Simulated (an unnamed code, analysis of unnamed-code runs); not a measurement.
Computed results, one entry a study.

### Li2ZnCl4 (Fd-3m):V_Zn (0), patterns of moments

The cell holds 55 atoms: 16 Li, 7 Zn and 32 Cl. Its edges and angles: a = 10.232 Å, b = 10.232 Å, c = 10.232 Å, α = 90.0°, β = 90.0°, γ = 90.0°. It derives from Li2ZnCl4 (space group Fd-3m). Nearest the centre at fractional (0.250, 0.250, 0.250): Cl48 at 2.43 Å, Cl32 at 2.44 Å, Cl24 at 2.44 Å, Cl52 at 2.44 Å, Li10 at 4.18 Å, Li13 at 4.18 Å, Li3 at 4.18 Å, Li5 at 4.18 Å.

- method: plane-wave PAW DFT, PBEsol; single point of a defect supercell from a chosen pattern of moments, total moment held; PAW set soft_1 (and 1 further level or step)
- program: the unnamed code and analysis of the unnamed code runs 0.2.0
- settings of one run: cutoff 420 eV, 1×1×1 k-mesh, smearing width 0.01 eV, host energy dense -1134.41 eV/atom, host miss at planned k 0.00644453 eV/atom, planned k 1x1x1 Gamma-centred, pattern (1, -1, 1, -1), neighbours (47, 31, 23, 51), PAW set soft 1, cell from the host's, relaxed in a run of its own
- cost: 8 runs, 4.6 min in all on 4 threads of Arm Neoverse V1, shared host (the runs of this entry)
- notes: In doubt: warnings of the run leave room for a lower electronic state (unnamed code), so energies may not be the lowest and differences between runs may mislead. The run is spin-polarised, with a total moment of 0.00 μB a cell (absolute 1.40). One k-point samples the zone, so gaps and level spacings can miss the band edges. Limits: sampling at the zone centre alone can move energies of charged and open-shell states by tenths of an eV or more in cells of this size; PBEsol makes the gap too small and tends to spread out bound carriers.
- lowest total moment (PBEsol): 2 μB
- next total moment (PBEsol): 0 μB, 0.036 eV higher

Under PBEsol the 8 starts end in 3 distinct energies; a total of 2 μB lies lowest, 0.036 eV under 0 μB. A zero total with opposed moments is a broken-symmetry state, not a pure singlet. In the lowest state the spheres of these neighbours hold 0.80 of the 2 μB, so most of the spin lies outside them or farther off.

[Hosts, paths, dates, database ids (printed as entryN), source tags and the programs' standing remarks are cut or masked in the printed files.]
